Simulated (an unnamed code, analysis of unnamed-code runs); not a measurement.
# Al2O3 (R-3c): Y_Al, q = +1, part 2 of 2

Aim: the structure, spin and electronic states of Y_Al in Al2O3 (R-3c) with charge +1. The model is a cell of 80 host atoms with 1 Al taken out and 1 Y put in.

unnamed code; plane-wave PAW DFT, PBE; relaxation and single points of a defect supercell at fixed charge in a uniform background.

So far: Set-up; Geometry, PBE.

## 3. Single point on the relaxed structure

Level of this step: plane-wave PAW DFT, PBE; single point of a charged defect supercell on the structure relaxed with PBE; PAW set soft_1 (unnamed code).

This run also reports how far each state near the gap is spread, and the spin density at the nuclei.

qp1_M1.point/input.yaml

```yaml
crystal:
  checkpoint: "../qp1_M1.relax_smeared.run"
  host: checkpoint
total_charge: 1
basis:
  ecutwfc: 420
  xc_grid: 2
hamiltonian:
  xc: pbe
  pseudopotentials: { kind: paw, paw: { folder: soft_1 } }
kpoints:
  mp_grid: { grid: [1, 1, 1] }
magnetization:
  spin_polarized: true
  initial_magnetization: 1
  spin_locking: { lock_magnetization: hard }
scf:
  occupations: { method: fermi_dirac, width: 0.01 }
  max_iter: 80
output:
  forces: true
  eigenvalues: true
  charged_corrections:
    epsilon: [3.29, 3.29, 3.26]
    static_epsilon: [9.66, 9.66, 11.75]
    defect_position: [0.426056, 0.426056, 0.426056]
  eigenstates: { localisation: true }
  populations: true
  efg: {}
  band_densities: [{ bands: [v1, v1] }, { bands: [c1, c1] }]
  write_density: true
  write_potential: true
  volumetric_format: npy
  elf: true
checkpoint:
  read: "../qp1_M1.relax_smeared.run"
  write: "../qp1_M1.point.run"
  compress: false
  write_wavefunctions: false
  write_every: 100000
```

Launch:

```
$ dft run input.yaml --threads 4 --pin off --max-ram 7536MiB --backend cpu --events-out ev --progress --plain --runs-dir out
```

Numbers of over 12 decimals in the logs are rounded to 6 here.

What it wrote:

```text
[...]
crystal.checkpoint: the structure is that of <dir>, a `relax` run, at its step 10: its result, under pbe at a charge of 1 e; 80 atoms read, 0 with a starting moment; crystal.structure_sha256 for this input is
Y: output.efg is read without spin–orbit coupling, which moves field gradients at and beside such atoms by some per cent and up to a factor of two; PAW files take it under magnetization.noncollinear and magnetization.spin_orbit
[...]
Crystal: 80 atoms, lattice volume = 700.532 Å³
Basis set: ecut = 420 eV, 13721 PW (Γ), exchange–correlation on 144×144×144 points (8 copies of the dense FFT grid, shifted against one another)
Bands: 276, of which v1, the nominal top of the filled ones, is band 196 counted from 1 (195 counted from 0)
Symmetry: 1 space group operations
[...]
k-points: 1
[...]
Starting moments: Σ|m| = 1 μB on 80 of 80 sites; this step starts from the density that it was given
[...]
SCF iter   1: F=—  HF=-47874.869484 eV  |F-HF|=—  |Δ(HF+E_count)|=         —  Δρ=6.18e-8 (↑1.29e-8 ↓6.18e-8)  dr2=3.79e-11  dr2_m=5.53e-12  M=1.000 μB ∫|m|=1.085 μB  β_m=0.30  ethr=1.00e-12  ⟨swp⟩=3.0  Hψ=1304  notcnv=0
[...]
spin=Collinear: Kerker preconditioning applied to the charge; magnetization (m = ρ↑ − ρ↓) channel mixes plain (no charge-response kernel on spin).
SCF iter   2: F=-47874.869484 eV  HF=-47874.869484 eV  |F-HF|=2.91e-11  |Δ(HF+E_count)|=  1.46e-11  Δρ=3.39e-8 (↑1.04e-8 ↓3.39e-8)  dr2=2.56e-11  dr2_m=1.44e-12  M=1.000 μB ∫|m|=1.085 μB  ethr=1.00e-12  ⟨swp⟩=4.0  Hψ=1636  notcnv=0
SCF 1 converged in 2 iterations: F = -47874.869484 eV  dr2 = 2.56e-11
[...]
SCF converged after 2 iterations
Magnetization: 1.0000 μB (196.0000 up, 195.0000 down)
Absolute magnetization: 1.0854 μB (∫|ρ↑−ρ↓|, with the PAW one-centre terms)
[...]
Per-site moments (μB) at R_I (Å): [(-0.000377991, 0.773903), (0.00978484, 0.858153), (-0.000141487, 0.772620), [... 77 left out ...]
Free energy (F): -47874.869484 eV
[...]
Internal energy: -47874.855699 eV  (E = F + TS)
E sigma→0 (E₀):  -47874.862592 eV
Entropy (-TS):   -0.013785 eV (-0.172 meV/atom)
Fermi energy:    7.750646 (↑ 10.599415, ↓ 7.750645) eV
[...]
--- Forces (eV/Å), atoms counted from 1 ---
  atom   1  Al    -0.00085992    -0.00299421    -0.00015621
  atom   2  Y     -0.00355231    -0.00034139    -0.00012292
  [... 15 atoms left out ...]
  atom  18  O     -0.00190954    -0.00221243     0.00065562
  [... 1 atom left out ...]
  atom  20  O     -0.00106020    -0.00299014     0.00061264
  [... 4 atoms left out ...]
  atom  25  O      0.00234695    -0.00191373     0.00107379
  atom  26  O     -0.00406657    -0.00284911    -0.00144981
  [... 6 atoms left out ...]
  atom  33  Al    -0.00071739     0.00265314    -0.00297967
  [... 13 atoms left out ...]
  atom  47  O      0.00128392    -0.00414967    -0.00295689
  [... 1 atom left out ...]
  atom  49  O      0.00525209     0.00011752     0.00161425
  [... 13 atoms left out ...]
  atom  63  Al    -0.00165091     0.00343000     0.00668965
  [... 17 atoms left out ...]
  max |Σ_I F_I| component: 2.01e-6 eV/Å
--- PAW observables at the nuclei: V_zz in 10²¹ V/m², potentials from the cell's mean, atoms counted from 1 ---
  atom   1  Al V_zz =    +0.668437   η = 0.0073   by run symmetry: allowed
            electrostatic potential = -1231.341771 V   contact ρ = 10123.092180 e/Å³   contact ρ_s (e/Å³): all electrons -0.022064, valence -0.022212
  atom   2  Y  V_zz =    +9.449422   η = 0.0850   by run symmetry: allowed
[...]
atom  18  O  V_zz =    -3.899917   η = 0.6639   by run symmetry: allowed
[...]
atom  20  O  V_zz =    +3.440858   η = 0.7874   by run symmetry: allowed
[...]
atom  25  O  V_zz =    -3.964144   η = 0.5991   by run symmetry: allowed
[...]
atom  26  O  V_zz =    +3.404590   η = 0.7372   by run symmetry: allowed
[...]
atom  33  Al V_zz =    -0.705744   η = 0.8219   by run symmetry: allowed
[...]
atom  47  O  V_zz =    -4.046644   η = 0.6235   by run symmetry: allowed
[...]
atom  49  O  V_zz =    +3.291747   η = 0.6810   by run symmetry: allowed
[...]
atom  63  Al V_zz =    -0.715557   η = 0.8657   by run symmetry: allowed
[...]
F Makov-Payne    = n/a  (the rows are of the electrons' constant alone; dft place-levels tells what screens the charge)
[...]
--- Band table (eV) ---
[...]
--- Löwdin populations: 80 sites ---
  site symbol       q [e]    m [muB]
     0     Al      1.7275    -0.0026
     1      Y      9.8400     0.0019
  [... 15 atoms left out ...]
    17      O      6.7340     0.0592
  [... 1 atom left out ...]
    19      O      6.7042     0.0724
  [... 4 atoms left out ...]
    24      O      6.7326     0.0630
    25      O      6.7022     0.0770
  [... 6 atoms left out ...]
    32     Al      1.7219    -0.0041
  [... 13 atoms left out ...]
    46      O      6.7353     0.0565
  [... 1 atom left out ...]
    48      O      6.6988     0.0848
  [... 13 atoms left out ...]
    62     Al      1.7217    -0.0040
  [... 17 atoms left out ...]
  spilling = 0.007311 (of n_electrons = 391.000000)
--- Band densities, each state counted as filled ---
  window                                       electrons  max residual (eV)  cut levels
  bands: [v1, v1]                    1.000000 + 1.000000             3.8e-9           0
  bands: [c1, c1]                    1.000000 + 1.000000             2.5e-7           0
```

Run time: 16 s. Hardware: 4 threads of Arm Neoverse V1, shared host; peak memory 1.4 GiB.

From eigenstates.tsv, first k-point; energies on the run's zero. The participation number counts the atoms that a state is spread over, of 80; bands count from 0.

```tsv
spin	band	energy (eV)	occupation	participation	largest share on	share
down	190	7.509	1.00	28.8	O25	0.06
down	191	7.518	1.00	38.4	O18	0.06
down	192	7.519	1.00	38.6	O47	0.06
down	193	7.665	1.00	38.7	O25	0.06
down	194	7.749	0.55	16.9	O20	0.12
down	195	7.753	0.45	16.8	O80	0.14
down	196	13.567	0.00	78.5	O65	0.02
down	197	14.696	0.00	3.3	Y2	0.54
down	198	14.697	0.00	3.3	Y2	0.54
down	199	14.822	0.00	3.7	Y2	0.50
down	200	16.023	0.00	65.0	O18	0.02
up	190	7.446	1.00	28.0	O25	0.08
up	191	7.470	1.00	32.5	O25	0.07
up	192	7.471	1.00	31.4	O47	0.08
up	193	7.624	1.00	32.3	O49	0.07
up	194	7.631	1.00	32.9	O20	0.07
up	195	7.634	1.00	40.8	O47	0.08
up	196	13.557	0.00	78.5	O65	0.02
up	197	14.685	0.00	3.3	Y2	0.54
up	198	14.686	0.00	3.3	Y2	0.54
up	199	14.815	0.00	3.7	Y2	0.51
up	200	16.014	0.00	64.9	O18	0.02
```

Valence electrons by atom (Löwdin), nearest atoms first, with the excess over far atoms of the same element, which can also hold differences between inequivalent host sites (the log counts sites from 0):

```tsv
atom	distance from the centre (Å)	electrons	excess
Y2	0.30	9.840	-
O18	2.08	6.734	-0.048
O47	2.08	6.735	-0.047
O25	2.08	6.733	-0.050
O20	2.18	6.704	-0.078
O26	2.18	6.702	-0.080
O49	2.19	6.699	-0.083
Al1	2.66	1.727	0.013
```

The largest moments in the atoms' spheres: O80 0.08, O79 0.07, O49 0.07, O76 0.07, O26 0.06, O20 0.06 μB.

Contact couplings A = (2/3) μ0 ge μB gN μN ρs / (2S h), for each element's most abundant magnetic isotope:

```tsv
atom	isotope	distance from the centre (Å)	contact spin density (e/Å³)	A (MHz)
Al71	27Al	5.81	-0.0740	-12.8
Al53	27Al	2.90	-0.0367	-6.3
Al33	27Al	2.90	-0.0360	-6.2
Al63	27Al	2.90	-0.0352	-6.1
Y2	89Y	0.30	-0.176	5.7
O49	17O	2.19	0.0610	-5.5
O26	17O	2.18	0.0539	-4.8
Al54	27Al	3.58	-0.0273	-4.7
O20	17O	2.18	0.0501	-4.5
Al64	27Al	3.58	-0.0259	-4.5
```

Spin density in the ac plane at fractional y = 0.426, through the centre, with atoms of Y and O and Al within 0.45 Å of it.

Ten even steps from '0' (-0.14 × 1e-2 e/Å³) to '9' (3.77 × 1e-2 e/Å³), each cell a mean:
```
00000000000000000000000000000
00000000000000000000000000000
00000000000000000000000000000
00000000000000000000000000000
00000000000000000000000000000
00001221000001000000000000011
00000383000001100000000000012
11000133531000000000001000000
00000001893100000000001100000
00000000243100000000000000000
00000000000000000000000000000
00000000000010000000000000000
00000000000110000000000000000
00000000000000100000000000000
00000000000001320000000000000
00000000000000010000000000000
00000000000001000000000000000
00000000000003410000000000000
00000000000002641000000000000
00000000110001561000012100000
00000000110000264100002310000
00000000000000012100000100000
00000000000000000000000000000
00000000000000000000000000000
```
Columns run along a (10.4 Å), rows up along c (10.4 Å). Atoms in or near the plane, at fractional coordinates: Y at (0.44, 0.44), O at (0.03, 0.22), O at (0.28, 0.13), Al at (0.42, 0.93), O at (0.03, 0.72), O at (0.25, 0.66), Al at (0.93, 0.43), O at (0.53, 0.21), O at (0.77, 0.13), Al at (0.92, 0.93), O at (0.53, 0.72), O at (0.78, 0.62).

Valence density in the ac plane at fractional y = 0.426, through the centre, with atoms of Y and O and Al within 0.45 Å of it. It is the smooth field of the valence electrons, not physical close to the nuclei.

Values in e/Å³, 13 rows by 16 columns, each cell a mean:
```
0.2 0.1 0.1 0.4 0.5 0.2 0.1 0.1 0.2 0.1 0.1 0.4 0.4 0.2 0.1 0.1
0.1 0.1 0.1 0.3 0.6 0.4 0.2 0.1 0.2 0.2 0.1 0.3 0.7 0.4 0.2 0.1
0.4 0.1 0.2 0.3 0.3 0.2 0.3 0.5 0.3 0.1 0.1 0.2 0.2 0.2 0.3 0.7
2.6 0.5 0.3 1.6 2.0 0.4 0.3 1.8 2.5 0.5 0.1 0.6 1.0 0.4 0.3 1.8
1.4 0.8 0.2 0.8 2.8 1.1 0.2 0.5 1.8 0.9 0.2 0.6 3.3 2.2 0.3 0.4
0.1 0.2 0.1 0.1 0.3 0.6 0.5 0.2 0.1 0.2 0.1 0.1 0.6 1.3 0.5 0.1
0.1 0.1 0.2 0.3 0.2 0.8 2.8 2.2 0.4 0.1 0.2 0.3 0.2 0.2 0.2 0.1
0.2 0.2 0.2 0.5 0.6 0.4 1.9 3.2 1.8 0.2 0.2 0.5 0.7 0.3 0.1 0.1
0.2 0.1 0.1 0.2 0.4 0.3 0.3 0.9 0.9 0.2 0.1 0.2 0.4 0.3 0.2 0.3
1.3 0.2 0.1 0.3 0.4 0.2 0.3 1.2 1.0 0.2 0.1 0.3 0.4 0.2 0.4 1.4
2.9 1.0 0.2 0.8 2.6 1.1 0.2 1.3 3.4 1.1 0.2 0.8 2.6 1.0 0.2 1.0
0.4 0.5 0.2 0.3 1.8 2.1 0.4 0.1 0.6 0.6 0.2 0.3 1.9 2.1 0.4 0.1
0.1 0.1 0.1 0.2 0.2 0.4 0.3 0.1 0.1 0.1 0.1 0.1 0.2 0.4 0.3 0.1
```
Columns run along a (10.4 Å), rows up along c (10.4 Å). Atoms in or near the plane, at fractional coordinates: Y at (0.44, 0.44), O at (0.03, 0.22), O at (0.28, 0.13), Al at (0.42, 0.93), O at (0.03, 0.72), O at (0.25, 0.66), Al at (0.93, 0.43), O at (0.53, 0.21), O at (0.77, 0.13), Al at (0.92, 0.93), O at (0.53, 0.72), O at (0.78, 0.62).

Electrostatic potential energy in the ac plane at fractional y = 0.426, through the centre, with atoms of Y and O and Al within 0.45 Å of it. With pseudopotentials it is smooth inside the atoms' cores, unlike the true potential.

Ten even steps from '_' (-26 eV) to '@' (14 eV), each cell a mean:
```
%%@@@@@@@@@@@@@@%%**++%%%%++**@@@@@@@@@@@@@@@@##++##%%**++
**%%@@@@@@@@%%%%%%##++%%@@@@++##@@@@@@@@@@%%%%%%****@@@@**
++##@@@@@@%%%%##%%%%##++##%%++**%%@@@@@@%%%%%%%%%%****%%##
++##%%@@@@%%##****##%%##**++++**%%@@@@@@%%##**##%%%%**++++
##%%@@@@@@@@##**++**%%%%%%####%%%%@@@@@@%%**++++##%%%%%%##
**%%@@@@@@@@####****##%%%%**++%%@@@@@@@@@@##**++**%%%%##==
__==%%@@@@%%--..==##%%%%%%--__::##@@@@@@@@##****##%%%%##..
....**%%@@@@==____++%%@@@@##::__--%%@@@@@@++..::##%%@@@@**
%%**##%%%%@@%%==..--%%@@@@@@%%++++%%%%%%@@##..__::%%@@@@@@
@@@@@@%%%%%%@@%%######%%%%@@@@@@@@%%%%%%@@@@**--::##@@@@@@
@@@@@@@@@@@@@@@@%%##++==++##%%@@@@@@@@@@@@@@@@%%**##%%@@@@
@@@@@@@@@@@@@@@@%%**..____..**%%@@@@@@@@@@@@@@##++++++**%%
%%@@@@@@@@@@@@@@%%##..________++%%@@@@@@@@@@@@%%++**%%##++
++%%@@@@@@@@%%%%%%%%==________..**%%@@@@@@%%%%%%****@@@@##
++##@@@@@@@@%%%%%%%%%%==..______++%%@@@@%%%%%%%%%%****%%##
++##%%@@@@%%##****##%%%%**--::--**%%%%%%%%##**##%%%%**++++
##%%@@@@@@@@##++++**##%%%%%%######%%@@@@%%##++++##%%%%%%##
++%%@@@@@@@@%%##++++**%%%%****%%%%@@@@@@@@%%**++**##%%##==
__--%%@@@@@@%%****####%%%%==__::##@@@@@@@@##**######%%##..
....++%%@@@@##::..==%%@@@@##..__::%%@@@@@@==..::##%%@@@@**
%%**##%%%%@@%%==____++@@@@@@%%====##%%@@@@##..__::%%@@@@@@
@@@@@@%%%%%%@@%%++::++@@@@@@@@@@@@%%%%%%@@@@##----##@@@@@@
@@@@@@@@@@@@@@@@%%######%%@@@@@@@@@@@@@@@@@@@@%%####%%@@@@
@@@@@@@@@@@@@@@@%%**++++++##@@@@@@@@@@@@@@@@%%##++++++**%%
```
Columns run along a (10.4 Å; values clipped at the 3rd and 97th percentile), rows up along c (10.4 Å). Atoms in or near the plane, at fractional coordinates: Y at (0.44, 0.44), O at (0.03, 0.22), O at (0.28, 0.13), Al at (0.42, 0.93), O at (0.03, 0.72), O at (0.25, 0.66), Al at (0.93, 0.43), O at (0.53, 0.21), O at (0.77, 0.13), Al at (0.92, 0.93), O at (0.53, 0.72), O at (0.78, 0.62).

From the caveats of place-levels on the PBE run of this state at the zone centre alone, each cut to its opening words:

- charge +1 (1 μB): it parts from the run at its places by a charge that spreads by about 2.4 Å along one vector (1.4 Å or more is wide), by its potential at epsilon [3.29, 3.29, [...]
- charge +1 (1 μB): its only k-point is the zone centre, where a defect's energies can be off by tenths of an eV or more
- charge +1 (1 μB): a band-filling correction moves a carrier to the host's band edge, which changes its energy by -0.021 eV
- charge +1 (1 μB): its alignment with the host at atomic sites is doubtful: the mean over the far sites moves by -0.0717 eV from their farther parts to their nearer, more than [...]
- charge +1 (1 μB): its displacements don't fall off away from the defect: farther atoms stand 0.019 Å off the host's places
- charge +1 (1 μB): flagged: stability check not made

## 4. What came out

```json
{"charge": "+1", "total moment": "1.00 μB, locked in the input", "energy gained in the first finished relaxation of this state as set up": "7.14 eV, from the randomly displaced start", "largest displacement from the ideal sites": "0.33 Å", "neighbours of Y2": "O 2.08, O 2.08, O 2.08, O 2.29, O 2.29, O 2.30 Å", "move of Y2 off its site": "0.30 Å", "states at the filling edge": "filled in part", "largest moment in an atom's sphere": "0.08 μB on O80"}
```

In words: At charge +1 the cell relaxes by 7.14 eV from its start (a figure that depends in part on that start) in its first finished relaxation; after the last one (PBE) atoms stand up to 0.33 Å from the ideal sites. place-levels (PBE) holds charge +1 at 1 μB, and puts (+1/0) at 0.00 eV (with band filling) above the valence top, with a gap of 5.85 eV. The energy fell by 7.137 eV from the randomly displaced start; against the sites as typed, O49 ends farthest off, by 0.33 Å. Against a neutral run at the same places, place-levels reads the difference in charge as wide (2.43 Å where it is widest against the cell, wide from 1.37 Å); the carrier so read can be that of either run. Under PBE at the zone centre alone, some levels at the filling edge are filled in part, under a smearing of 0.01 eV. Under PBE at the zone centre alone, the place-levels run that reads this state adds a band-filling term of -0.02 eV, which it does where it finds carriers beyond a band edge of the host. Under PBE the spin or a carrier reads as spread out; as far as it is, those hyperfine couplings shrink as the cell grows and aren't those of a centre alone. Keep in mind: sampling at the zone centre alone can move energies of charged and open-shell states by tenths of an eV or more in cells of this size; PBE makes the gap too small and tends to spread out bound carriers.

[Logs are printed without paths, hosts, clocks, repeated set-up lines and the standing remarks that a program may print on its own settings, such as how far it seeks lower states.]

[Hosts, paths, dates, database ids (printed as entryN), source tags and the programs' standing remarks are cut or masked in the printed files.]

[A defect's name tells the site on which it was built; relaxed atoms can leave that site.]

[For some hosts the program warned that the k-mesh of the response run may be too coarse for force constants and the static dielectric constant; such warnings are not shown here.]
